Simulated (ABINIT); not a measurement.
## GaAs (F-43m): G0W0 with and without spin-orbit coupling

Is the spin-orbit change of the gap of GaAs (F-43m) the same in DFT and in GW?

Method: PBE and many-body steps on it, plane waves, in ABINIT 10.8.3.

**Experimental background.**

- Gap 1.51 eV: band-edge emission energy from PL (direct gap at Gamma); photoluminescence, 633 nm excitation; 77 K; bulk crystal (MBE GaAs matrix around a thin InAs wetting layer on semi-insulating GaAs (100)) (“Photoluminescence of InAs/GaAs quantum dots under direct two-photon excitation”, 2020, pmc:7331710).

- Gap 1.42 eV: band-edge photoluminescence emission energy of the GaAs substrate; time-integrated photoluminescence; 300 K; bulk crystal ((001) GaAs substrate beneath GaBiAs epilayers) (“Investigation of the anisotropic electron g factor as a probe of the electronic structure of GaBixAs1-x/GaAs epilayers”, 2014, arxiv:1409.8467).

- Gap 1.418 ± 0.005 eV: direct gap E0 at Gamma from PR; modulated photoreflectance, low-field lineshape fit; 300 K; bulk crystal (semi-insulating GaAs(001) reference substrate) (“Evidence of valence band perturbations in GaAsN/GaAs(001): A combined variable-angle spectroscopic ellipsometry and modulated photoreflectance investigation”, 2008, arxiv:0805.2212).

- Gap 1.412 ± 0.01 eV: direct gap E0 at Gamma from ellipsometry; variable-angle spectroscopic ellipsometry, parametric critical-point fit; 300 K; bulk crystal (semi-insulating GaAs(001) reference substrate with native oxide) (“Evidence of valence band perturbations in GaAsN/GaAs(001): A combined variable-angle spectroscopic ellipsometry and modulated photoreflectance investigation”, 2008, arxiv:0805.2212).

### Step 1. Set-up

Symmetry: F-43m, No. 216, cubic system. Conventional cell: a = 5.654 Å, b = 5.654 Å, c = 5.654 Å, α = 90.00°, β = 90.00°, γ = 90.00°. Nearest to Ga lie 4 As at 2.45 Å. Nearest to As lie 4 Ga at 2.45 Å. Farther neighbours are not listed.

The cell and positions come from the Crystallography Open Database and are kept as given unless a step says otherwise.

### Step 2. Empty states on the mesh, 4×4×4 mesh, 92 bands

This step: ABINIT 10.8.3; DFT, PBE, plane waves, norm-conserving pseudopotentials.

The sums over transitions need many empty states on a uniform mesh; this step solves for them.

Contents of run.abi:

```
acell 3*1.0 Angstrom
rprim 
  0.000000000000 2.826850000000 2.826850000000
  2.826850000000 0.000000000000 2.826850000000
  2.826850000000 2.826850000000 0.000000000000
ntypat 2
znucl 31 33
natom 2
typat 1 2
xred 
  0.000000000000 0.000000000000 0.000000000000
  0.250000000000 0.250000000000 0.250000000000
pp_dirpath "pseudos"
pseudos "Ga.upf, As.upf"
ecut 45
ngkpt 4 4 4
nshiftk 1
shiftk 0 0 0
kptopt 1
chksymbreak 0
iscf -2
irdden 1
istwfk *1
nband 92
nbdbuf 8
tolwfr 1e-09
nstep 60
prtvol 0
indata_prefix "in"
outdata_prefix "out"
tmpdata_prefix "tmp"
```

Launch:

```
$ OMP_NUM_THREADS=1 mpirun -n 4 abinit run.abi > log
```

Numbers of over 12 decimals in the logs are rounded to 6 here.

What it wrote:

```text
.Version 10.8.3 of ABINIT. v10.8.2 released Aug 2026.

 Symmetries : space group F-4 3 m (#216); Bravais cF (face-center cubic)
[... echo of the input left out ...]
== DATASET  1 ==================================================================
-   mpi_nproc: 4, omp_nthreads: 1 (-1 if OMP is not activated)

--- !DatasetInfo
iteration_state: {dtset: 1, }
dimensions: {natom: 2, nkpt: 8, mband: 92, nsppol: 1, nspinor: 1, nspden: 1, mpw: 4477, }
cutoff_energies: {ecut:  45.0, pawecutdg:  -1.0, }
[...]
2.02057    2.02057    2.02057    2.10245    2.21538    2.57776    2.57776    2.57776
   2.62694    2.62694    2.67396    2.74550    2.74550    2.74550    2.93912    2.93919
   2.93954    2.96574    2.96753    2.98779
 prteigrs : prtvol=0 or 1, do not print more k-points.

== END DATASET(S) ==============================================================
================================================================================

 -outvars: echo values of variables after computation  --------
            nband          92
             nkpt           8
          spgroup         216
 [... the other variables as echoed above ...]

 Calculation completed.
```

Elapsed: 22 s, on 4 MPI ranks of Arm Neoverse V1, shared host; peak memory 0.33 GiB.

Numbers from this step:

```yaml
gap: 0.5078 eV
k_of_the_valence_top: 0, 0, 0
k_of_the_conduction_bottom: 0, 0, 0
least_direct_gap: 0.5078 eV
k_points_computed: 8
lowest_point_of_the_top_converged_band_above_the_valence_top: 62.4597 eV
```

On this mesh the gap is 0.508 eV.

The density comes from a self-consistent run that is not shown.

### Step 3. Screening, 4×4×4 mesh, 84 bands, screening to 133.3 eV

The RPA dielectric matrix is built and inverted for each q.

This step: RPA screening on PBE, plane waves, norm-conserving pseudopotentials.

run.abi: that of step 2 with these lines changed.

```diff
@@ -20,10 +20,11 @@
 chksymbreak 0
-iscf -2
-irdden 1
 istwfk *1
-nband 92
-nbdbuf 8
-tolwfr 1e-09
-nstep 60
-prtvol 0
+occopt 1
+irdwfk 1
+optdriver 3
+nband 84
+ecuteps 4.9
+inclvkb 0
+awtr 1
+symchi 1
 indata_prefix "in"
```

What it wrote:

```text
.Version 10.8.3 of ABINIT. v10.8.2 released Aug 2026.

 Symmetries : space group F-4 3 m (#216); Bravais cF (face-center cubic)
[... echo of the input left out ...]
== DATASET  1 ==================================================================
-   mpi_nproc: 4, omp_nthreads: 1 (-1 if OMP is not activated)

--- !DatasetInfo
iteration_state: {dtset: 1, }
dimensions: {natom: 2, nkpt: 8, mband: 84, nsppol: 1, nspinor: 1, nspden: 1, mpw: 4477, }
cutoff_energies: {ecut:  45.0, pawecutdg:  -1.0, }
electrons: {nelect:   4.40000000E+01, charge:   0.00000000E+00, occopt:   1.00000000E+00, tsmear:   1.00000000E-02, }

 SCREENING: Calculation of the susceptibility and dielectric matrices

 Based on a program developped by R.W. Godby, V. Olevano, G. Onida, and L. Reining.
 Incorporated in ABINIT by V. Olevano, G.-M. Rignanese, and M. Torrent.
.Using double precision arithmetic ; gwpc =  8

[... cell and pseudopotentials left out ...]
--------------------------------------------------------------------------------

 ==== K-mesh for the wavefunctions ====
 Number of points in the irreducible wedge :     8
[... list of points left out ...]
 Together with 24 symmetry operations and time-reversal symmetry
 yields    64 points in the full Brillouin Zone.

 ==== Q-mesh for the screening function ====
 Number of points in the irreducible wedge :     8
[... list of points left out ...]
 Together with 24 symmetry operations and time-reversal symmetry
 yields    64 points in the full Brillouin Zone.

 setmesh: FFT mesh size selected  =    32x   32x   32
          total number of points  =        32768

 vcoul_init : cutoff-mode = AUXILIARY_FUNCTION
 q-points for optical limit:   1
     1)      0.000010    0.000020    0.000030

- screening: taking advantage of time-reversal symmetry
- Maximum band index for partially occupied states nbvw = 22
- Remaining bands to be divided among processors   nbcw = 62
- Number of bands treated by each node ~15

 Number of electrons calculated from density =   44.0000; Expected =   44.0000
 average of density, n =  0.144317
 r_s =    1.1827
 omega_plasma =   36.6450 [eV]

 calculating chi0 at frequencies [eV] :
  1    0.000000E+00    0.000000E+00
  2    0.000000E+00    3.664498E+01

--------------------------------------------------------------------------------
  q-point number  1        q = ( 0.000000, 0.000000, 0.000000) [r.l.u.]
--------------------------------------------------------------------------------
[... chi0 elements left out ...]
 For q-point:  0.000010 0.000020 0.000030
  dielectric constant = 172.8624
  dielectric constant without local fields = 184.0080

  Average fulfillment of the sum rule on Im[epsilon] for q-point    1 :     27.78  [%]
[... wings left out ...]
  q-point number  2        q = ( 0.250000, 0.000000, 0.000000) [r.l.u.]
--------------------------------------------------------------------------------
[... chi0 elements left out ...]
  Average fulfillment of the sum rule on Im[epsilon] for q-point    2 :     33.23  [%]

 [... 6 further q-points ...]
```

Elapsed: 33 s, on 4 MPI ranks; peak memory 0.98 GiB; 2.2 min of CPU time.

Numbers from this step:

| Property | Result |
| --- | --- |
| ε∞ with local fields, on this mesh, along the program's q direction | 172.9 |
| the same without local fields | 184.0 |
| plasma frequency | 36.65 eV |
| plane waves in the screening matrix | 169 |

Local fields lower ε∞ by 6 %. The value itself is an artefact of the mesh, where one narrow direct gap carries too much weight.

### Step 4. Scalar-relativistic

The self-energy is evaluated for the states that the input lists, and the levels follow from it, in one-shot runs by the linearised quasiparticle equation.

This step: G0W0 on PBE, plane waves, norm-conserving pseudopotentials.

run.abi: that of step 3 with these lines changed.

```diff
@@ -23,8 +23,19 @@
 irdwfk 1
-optdriver 3
+optdriver 4
 nband 84
+gwcalctyp 0
+ecutsigx 45
+symsigma 1
+nkptgw 3
+kptgw 
+  0.0000000000 0.0000000000 0.0000000000
+  0.5000000000 0.0000000000 0.0000000000
+  0.5000000000 0.5000000000 0.0000000000
+bdgw 
+  20 26
+  21 25
+  21 24
 ecuteps 4.9
-inclvkb 0
-awtr 1
-symchi 1
+irdscr 1
+ppmodel 1
 indata_prefix "in"
```

What it wrote:

```text
.Version 10.8.3 of ABINIT. v10.8.2 released Aug 2026.

 Symmetries : space group F-4 3 m (#216); Bravais cF (face-center cubic)
[... echo of the input left out ...]
== DATASET  1 ==================================================================
-   mpi_nproc: 4, omp_nthreads: 1 (-1 if OMP is not activated)

--- !DatasetInfo
iteration_state: {dtset: 1, }
dimensions: {natom: 2, nkpt: 8, mband: 84, nsppol: 1, nspinor: 1, nspden: 1, mpw: 4477, }
cutoff_energies: {ecut:  45.0, pawecutdg:  -1.0, }
electrons: {nelect:   4.40000000E+01, charge:   0.00000000E+00, occopt:   1.00000000E+00, tsmear:   1.00000000E-02, }

 SIGMA: Calculation of the GW corrections

 Based on a program developped by R.W. Godby, V. Olevano, G. Onida, and L. Reining.
 Incorporated in ABINIT by V. Olevano, G.-M. Rignanese, and M. Torrent.
.Using double precision arithmetic ; gwpc =  8

[... cell and pseudopotentials left out ...]
--------------------------------------------------------------------------------

 ==== K-mesh for the wavefunctions ====
 Number of points in the irreducible wedge :     8
[... list of points left out ...]
 Together with 24 symmetry operations and time-reversal symmetry
 yields    64 points in the full Brillouin Zone.

 ==== Q-mesh for screening function ====
 Number of points in the irreducible wedge :     8
[... list of points left out ...]
 Together with 24 symmetry operations and time-reversal symmetry
 yields    64 points in the full Brillouin Zone.

 vcoul_init : cutoff-mode = AUXILIARY_FUNCTION
 q-points for optical limit:   1
     1)      0.000010    0.000020    0.000030
 setmesh: FFT mesh size selected  =    45x   45x   45
          total number of points  =        91125

 Number of electrons calculated from density =   44.0000; Expected =   44.0000
 average of density, n =  0.144317
 r_s =    1.1827
 omega_plasma =   36.6450 [eV]

 === KS Band Gaps ===
  >>>> For spin  1
   Minimum direct gap =   0.5078 [eV], located at k-point      :   0.0000  0.0000  0.0000
   Fundamental gap    =   0.5078 [eV], Top of valence bands at :   0.0000  0.0000  0.0000
                                       Bottom of conduction at :   0.0000  0.0000  0.0000
 SIGMA fundamental parameters:
 PLASMON POLE MODEL  1
 number of plane-waves for SigmaX                 4477
 number of plane-waves for SigmaC and W            169
 number of plane-waves for wavefunctions          4477
 number of bands                                    84
 number of independent spin polarizations            1
 number of spinorial components                      1
 number of k-points in IBZ                           8
 number of q-points in IBZ                           8
 number of symmetry operations                      24
 number of k-points in BZ                           64
 number of q-points in BZ                           64
 number of frequencies for dSigma/dE                 9
 frequency step for dSigma/dE [eV]                0.25
 number of omega for Sigma on real axis              0
 max omega for Sigma on real axis  [eV]           0.00
 zcut for avoiding poles [eV]                     0.10

 EPSILON^-1 parameters (SCR file):
 dimension of the eps^-1 matrix on file            169
 dimension of the eps^-1 matrix used               169
 number of plane-waves for wavefunctions          4477
 number of bands                                    84
 number of q-points in IBZ                           8
 number of frequencies                               2
 number of real frequencies                          1
 number of imag frequencies                          1

 matrix elements of self-energy operator (all in [eV])

 Perturbative Calculation

--- !SelfEnergy_ee
iteration_state: {dtset: 1, }
kpoint     : [   0.000,    0.000,    0.000, ]
spin       : 1
KS_gap     :    0.508
QP_gap     :    1.158
Delta_QP_KS:    0.651
data: !SigmaeeData |
     Band     E0 <VxcDFT>   SigX SigC(E0)      Z dSigC/dE  Sig(E)    E-E0       E
       20   5.666 -14.357 -16.013   1.350   0.803  -0.245 -14.603  -0.246   5.421
       21   5.666 -14.357 -16.013   1.350   0.803  -0.245 -14.603  -0.246   5.421
       22   5.666 -14.357 -16.013   1.350   0.803  -0.245 -14.603  -0.246   5.421
       23   6.174 -14.700 -10.607  -3.591   0.807  -0.239 -14.295   0.405   6.579
       24   9.403 -11.528  -7.015  -4.183   0.806  -0.240 -11.261   0.267   9.670
       25   9.403 -11.528  -7.015  -4.183   0.806  -0.240 -11.261   0.267   9.670
[...]
--- !SelfEnergy_ee
iteration_state: {dtset: 1, }
kpoint     : [   0.500,    0.000,    0.000, ]
spin       : 1
KS_gap     :    2.138
QP_gap     :    2.720
Delta_QP_KS:    0.582
data: !SigmaeeData |
     Band     E0 <VxcDFT>   SigX SigC(E0)      Z dSigC/dE  Sig(E)    E-E0       E
[...]
--- !SelfEnergy_ee
iteration_state: {dtset: 1, }
kpoint     : [   0.500,    0.500,    0.000, ]
spin       : 1
KS_gap     :    4.146
QP_gap     :    4.560
Delta_QP_KS:    0.414
data: !SigmaeeData |
     Band     E0 <VxcDFT>   SigX SigC(E0)      Z dSigC/dE  Sig(E)    E-E0       E
[...]
22   2.990 -12.394 -15.048   2.046   0.791  -0.264 -12.876  -0.481   2.509
       23   7.136  -9.878  -6.148  -3.812   0.819  -0.221  -9.944  -0.067   7.069
       24   7.328 -11.160  -7.274  -3.768   0.814  -0.228 -11.064   0.096   7.423

== END DATASET(S) ==============================================================
================================================================================

 -outvars: echo values of variables after computation  --------
           etotal      0.0000000000E+00
            nband          84
             nkpt           8
          spgroup         216
 [... the other variables as echoed above ...]

 Calculation completed.
```

It took 11 s on 4 MPI ranks; peak memory 0.83 GiB; 43 s of CPU time.

Numbers from this step:

```
G0W0 gap on the points computed              : 1.158 eV
starting gap on the mesh                     : 0.5078 eV
k of the valence top                         : 0, 0, 0
k of the conduction bottom                   : 0, 0, 0
Z at the valence top                         : 0.803
Z at the conduction bottom                   : 0.807
least direct G0W0 gap on the computed points : 1.158 eV
```

The gap on the mesh goes from 0.51 eV to 1.16 eV, a correction of +0.65 eV.

### Step 5. Empty states on the mesh, 4×4×4 mesh, 184 bands

This step: DFT, PBE with spin-orbit coupling, plane waves, norm-conserving pseudopotentials.

Contents of run.abi:

```
acell 3*1.0 Angstrom
rprim 
  0.000000000000 2.826850000000 2.826850000000
  2.826850000000 0.000000000000 2.826850000000
  2.826850000000 2.826850000000 0.000000000000
ntypat 2
znucl 31 33
natom 2
typat 1 2
xred 
  0.000000000000 0.000000000000 0.000000000000
  0.250000000000 0.250000000000 0.250000000000
pp_dirpath "pseudos"
pseudos "Ga.upf, As.upf"
ecut 45
nspinor 2
ngkpt 4 4 4
nshiftk 1
shiftk 0 0 0
kptopt 1
chksymbreak 0
iscf -2
irdden 1
istwfk *1
nband 184
nbdbuf 16
tolwfr 1e-09
nstep 60
prtvol 0
indata_prefix "in"
outdata_prefix "out"
tmpdata_prefix "tmp"
```

What it wrote:

```text
.Version 10.8.3 of ABINIT. v10.8.2 released Aug 2026.

 Symmetries : space group F-4 3 m (#216); Bravais cF (face-center cubic)
[... echo of the input left out ...]
== DATASET  1 ==================================================================
-   mpi_nproc: 4, omp_nthreads: 1 (-1 if OMP is not activated)

--- !DatasetInfo
iteration_state: {dtset: 1, }
dimensions: {natom: 2, nkpt: 8, mband: 184, nsppol: 1, nspinor: 2, nspden: 1, mpw: 4477, }
cutoff_energies: {ecut:  45.0, pawecutdg:  -1.0, }
[...]
2.74546    2.74546    2.74546    2.74546    2.93877    2.93893    2.93907    2.93929
   2.94022    2.94186    2.96565    2.96648    2.97068    2.97704    2.98560    2.98693
 prteigrs : prtvol=0 or 1, do not print more k-points.

== END DATASET(S) ==============================================================
================================================================================

 -outvars: echo values of variables after computation  --------
            nband         184
             nkpt           8
          spgroup         216
 [... the other variables as echoed above ...]

 Calculation completed.
```

Run time: 2.5 min. Hardware: 4 MPI ranks; peak memory 0.56 GiB; 10 min of CPU time.

Numbers from this step:

- gap: 0.4016 eV
- k of the valence top: 0, 0, 0
- k of the conduction bottom: 0, 0, 0
- least direct gap: 0.4016 eV
- k points computed: 8
- lowest point of the top converged band, above the valence top: 62.3835 eV

On this mesh the gap is 0.402 eV.

The density comes from a self-consistent run that is not shown, made with spin-orbit coupling and fully relativistic files.

### Step 6. Screening, 4×4×4 mesh, 168 bands, screening to 133.3 eV

This step: RPA screening on PBE with spin-orbit coupling, plane waves, norm-conserving pseudopotentials.

run.abi: that of step 5 with these lines changed.

```diff
@@ -21,10 +21,11 @@
 chksymbreak 0
-iscf -2
-irdden 1
 istwfk *1
-nband 184
-nbdbuf 16
-tolwfr 1e-09
-nstep 60
-prtvol 0
+occopt 1
+irdwfk 1
+optdriver 3
+nband 168
+ecuteps 4.9
+inclvkb 0
+awtr 1
+symchi 1
 indata_prefix "in"
```

What it wrote:

```text
.Version 10.8.3 of ABINIT. v10.8.2 released Aug 2026.

 Symmetries : space group F-4 3 m (#216); Bravais cF (face-center cubic)
[... echo of the input left out ...]
== DATASET  1 ==================================================================
-   mpi_nproc: 4, omp_nthreads: 1 (-1 if OMP is not activated)

--- !DatasetInfo
iteration_state: {dtset: 1, }
dimensions: {natom: 2, nkpt: 8, mband: 168, nsppol: 1, nspinor: 2, nspden: 1, mpw: 4477, }
cutoff_energies: {ecut:  45.0, pawecutdg:  -1.0, }
electrons: {nelect:   4.40000000E+01, charge:   0.00000000E+00, occopt:   1.00000000E+00, tsmear:   1.00000000E-02, }

 SCREENING: Calculation of the susceptibility and dielectric matrices

 Based on a program developped by R.W. Godby, V. Olevano, G. Onida, and L. Reining.
 Incorporated in ABINIT by V. Olevano, G.-M. Rignanese, and M. Torrent.
.Using double precision arithmetic ; gwpc =  8

[... cell and pseudopotentials left out ...]
--------------------------------------------------------------------------------

 ==== K-mesh for the wavefunctions ====
 Number of points in the irreducible wedge :     8
[... list of points left out ...]
 Together with 24 symmetry operations and time-reversal symmetry
 yields    64 points in the full Brillouin Zone.

 ==== Q-mesh for the screening function ====
 Number of points in the irreducible wedge :     8
[... list of points left out ...]
 Together with 24 symmetry operations and time-reversal symmetry
 yields    64 points in the full Brillouin Zone.

 setmesh: FFT mesh size selected  =    32x   32x   32
          total number of points  =        32768

 vcoul_init : cutoff-mode = AUXILIARY_FUNCTION
 q-points for optical limit:   1
     1)      0.000010    0.000020    0.000030

- screening: taking advantage of time-reversal symmetry
- Maximum band index for partially occupied states nbvw = 44
- Remaining bands to be divided among processors   nbcw = 124
- Number of bands treated by each node ~31

 Number of electrons calculated from density =   44.0000; Expected =   44.0000
 average of density, n =  0.144317
 r_s =    1.1827
 omega_plasma =   36.6450 [eV]

 calculating chi0 at frequencies [eV] :
  1    0.000000E+00    0.000000E+00
  2    0.000000E+00    3.664498E+01

--------------------------------------------------------------------------------
  q-point number  1        q = ( 0.000000, 0.000000, 0.000000) [r.l.u.]
--------------------------------------------------------------------------------
[... chi0 elements left out ...]
 For q-point:  0.000010 0.000020 0.000030
  dielectric constant = 241.0608
  dielectric constant without local fields = 256.0236

  Average fulfillment of the sum rule on Im[epsilon] for q-point    1 :     27.78  [%]
[... wings left out ...]
  q-point number  2        q = ( 0.250000, 0.000000, 0.000000) [r.l.u.]
--------------------------------------------------------------------------------
[... chi0 elements left out ...]
  Average fulfillment of the sum rule on Im[epsilon] for q-point    2 :     33.29  [%]

 [... 6 further q-points ...]
```

The job ended after 5.6 min (4 MPI ranks; peak memory 3 GiB; 22 min of CPU time).

This step gave:

```
ε∞ with local fields, on this mesh, along the program's q direction : 241.1
the same without local fields                                       : 256.0
plasma frequency                                                    : 36.65 eV
plane waves in the screening matrix                                 : 169
```

(Continued in part 2 of 2.)

[Paths, hosts, dates, memory and timing lines, banners, echoed tables and standing remarks are left out of the program output.]

[Logs are printed without paths, hosts, clocks, repeated set-up lines and the standing remarks that a program may print on its own settings, such as how far it seeks lower states.]

[Runs of the session that timed out or met a known fault of the program may be left out.]

[Hosts, paths, dates, database ids (printed as entryN), source tags and the programs' standing remarks are cut or masked in the printed files.]

[G0W0 gaps are taken among the corrected bands and points alone; a level outside them can change the order at an edge.]

[Where the unnamed code stands beside ABINIT at settings called matched, ABINIT's density can come from a denser mesh and the files from another edition; pairs whose starting gaps differed by over 0.03 eV were left out, so agreement reads better than it is.]
